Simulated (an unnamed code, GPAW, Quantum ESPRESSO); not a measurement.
# GaN: valence-band photoemission, part 9 of 9

What would valence photoemission of GaN look like, and what sets its shape?

unnamed code, Quantum ESPRESSO 7.5 and GPAW 26.7.0; DFT, PBEsol, plane-wave PAW, default files, scalar-relativistic (the session's first sound run).

So far. Step 5 (The same cell in Quantum ESPRESSO): At this level the gap is 1.68 eV on the k-mesh of the self-consistent run, which can miss the band edges. Step 8 (Quantum ESPRESSO: bands): The path shows a direct gap of 1.68 eV (valence top at Γ, conduction bottom at Γ).

## Step 10: GPAW with atomic orbitals (continued)

Level of this step: DFT, PBEsol, PAW datasets of GPAW, numerical atomic orbitals (LCAO), scalar-relativistic (GPAW).

The electronic bands at the labelled points (eV, zero at the valence-band maximum; v1 is the highest filled band, c1 the lowest empty one):

```
          point     v3     v2     v1    c1
              Γ  -0.02   0.00   0.00  1.76
0.47 of the way  -3.32  -1.44  -1.42  4.57
              X  -6.33  -2.81  -2.79  3.31
0.47 of the way  -6.23  -3.41  -2.67  3.87
              U  -6.00  -4.45  -2.26  5.01
      jump to K  -5.99  -4.44  -2.27  5.02
0.47 of the way  -4.66  -2.48  -0.66  5.55
              Γ  -0.02   0.00   0.00  1.76
0.47 of the way  -3.72  -0.52  -0.50  3.96
              L  -7.20  -1.03  -1.01  4.61
0.47 of the way  -6.64  -2.97  -1.75  6.50
              W  -5.79  -3.92  -3.77  6.22
0.47 of the way  -6.08  -3.39  -3.38  4.72
              X  -6.33  -2.81  -2.79  3.31
```

The electronic bands as a text plot (rows in eV):

```
    6.5 |                   +++                       ++++
    5.9 |                  +   +                     +    ++
    5.3 |                 +     +                  ++       +
    4.8 |     +++        +       +             ++++          +
    4.2 |    +   ++     +         +         +++               +
    3.6 |   +      +++++           +      ++                   ++
    3.0 |  +                        +
    2.4 | +                          +  ++
    1.8 |+                            ++
    1.3 |
    0.7 |
    0.1 |**                        *******
   -0.5 |****                   ***** * * ****
   -1.1 |  * *               ***  *  *   *    *******
   -1.7 |   * **           **    *  *              ***
   -2.2 |    *  ***      **     *  *      *           **
   -2.8 |          ******      *  *        *         *  *      **
   -3.4 |     *        *      *  *                    ** *  ***
   -4.0 |      *        *   **              *           *****
   -4.6 |       *        ***    *
   -5.2 |        **            *             *
   -5.7 |                ******               *         *****
   -6.3 |          ******                      *      **     ****
   -6.9 |                                       ******
         Γ           X  U|K            Γ         L        W     X
```

The DOS has structure finer than the step of the table below, so its rows give means over 1 eV, whole bins alone (the curve runs from -17.1 to 7.98 eV). Peaks (eV: height): -12.9: 1.48, -6.0: 2.02, -2.7: 1.37, -2.2: 1.53, -1.6: 1.39, 5.8: 1.08, 7.8: 2.17.

Table of DOS by E, zero at the valence-band maximum; means over each step:

E (eV), DOS (states/eV/cell) and a bar:
```
      -16       0.07 ##
      -15       0.32 #######
      -14       0.70 ################
      -13       0.91 #####################
      -12       0.00 
      -11       0.00 
      -10       0.00 
       -9       0.00 
       -8       0.00 
       -7       0.22 #####
       -6       1.12 ##########################
       -5       0.34 ########
       -4       0.72 #################
       -3       1.06 #########################
       -2       1.29 ##############################
       -1       1.06 #########################
        0       0.19 ####
        1       0.00 
        2       0.01 
        3       0.05 #
        4       0.28 #######
        5       0.77 ##################
        6       0.73 #################
        7       0.48 ###########
```

## Step 11: The programs side by side

Same cell, functional and SCF mesh; potentials, basis and cutoffs are each program's own. Levels count from each run's own zero. The LCAO run uses a double-zeta polarised basis, which isn't converged: its levels can miss those of plane waves by tenths of an eV or more, filled ones included.

```
            quantity  unnamed   QE  GPAW  GPAW LCAO
gap on the path (eV)    1.66  1.68  1.66       1.76
```

## Step 12: Results

| Property | Result |
| --- | --- |
| least gap on the mesh and the path | 1.66 eV |
| strongest listed peak within 13 eV of the zero, at 1486.7 eV | 5.9 eV binding, mostly Ga 4s |
| strongest listed peak within 13 eV of the zero, at 21.2 eV | 1.4 eV binding, mostly N 2p |
| PBEsol (1.5 s on 4 threads) | gap 1.66 eV, highest Al Kα peak within 13 eV at 5.9 eV (Ga 4s) |
| spin–orbit (6.5 s on 4 threads) | gap 1.66 eV, highest Al Kα peak within 13 eV at 5.9 eV (Ga 4s) |
| LDA (1.5 s on 4 threads) | gap 1.73 eV, highest Al Kα peak within 13 eV at 5.9 eV (Ga 4s) |
| qe | gap 1.68 eV, highest Al Kα peak within 13 eV at 11.5 eV (Ga 3d) |

GaN is an insulator or semiconductor at the base level (gap 1.66 eV), and its valence spectrum changes with photon energy as the shells' cross sections do. At 21.2 eV the valence spectrum has its highest listed peaks within 10.2 eV at 1.4 eV (N 2p) and 5.8 eV (N 2p). The shell named is the one with most of the intensity, cross sections included, not always the one with most states there. In the main run, from 1486.7 eV towards hard X-rays the Ga 4s share grows by 17 points, as its cross section falls more slowly with photon energy than those of the shells it gains on. With spin-orbit coupling on, the gap on the path stays within 0.02 eV. With LDA, the gap on the path moves from 1.66 to 1.73 eV. The plane-wave programs agree on the gap on the path to 0.02 eV. At 21.2 eV the area is led by N 2p (97 %), at 5414.7 eV by Ga 3d (64 %), a shell that the model's window at 21.2 eV leaves out. These are Kohn–Sham levels; self-energy shifts and satellites are missing. Semilocal functionals underbind filled localised shells, so the Ga 3d peak should lie deeper in a measurement, and spin–orbit coupling splits d and f lines of heavy atoms. Each run has its own recipe for the spectra (widths, photon energies, in some runs the light), so peak heights and places can differ between runs for that reason too. The structure comes from a computed Materials Project entry, not from a measurement. Semilocal Kohn–Sham gaps are too small as a rule.

Wall times in the study that this comes from, which may hold more runs than are used here (GaN, 2 atoms), on shared hosts:

| program | run | level | k-mesh | cutoff | dense mesh | hardware | wall time |
| --- | --- | --- | --- | --- | --- | --- | --- |
| unnamed code | SCF, bands and DOS | PBEsol | 10×10×10 | 420 eV | 18×18×18 | 4 threads of Intel Xeon Platinum 8581C at 2.10GHz (Emerald Rapids) | 1.5 s |
| unnamed code | SCF, bands and DOS | PBEsol, spin-orbit | 10×10×10 | 420 eV | 18×18×18 | 4 threads of Intel Xeon Platinum 8581C at 2.10GHz (Emerald Rapids) | 6.5 s |

Each time is that of one step. Some steps read the files of earlier runs, which need not all be listed here.

[Logs are printed without paths, hosts, clocks, repeated set-up lines and the standing remarks that a program may print on its own settings, such as how far it seeks lower states.]

[Hosts, paths, dates, database ids (printed as entryN), source tags and the programs' standing remarks are cut or masked in the printed files.]

[Maps of the electrostatic potential energy from the unnamed code leave out the sawtooth potential of an applied field or a dipole correction, so their vacuum need not be flat; work functions include it.]

[Peak lists hold at most the 14 tallest peaks of each spectrum; further lines can be left out.]
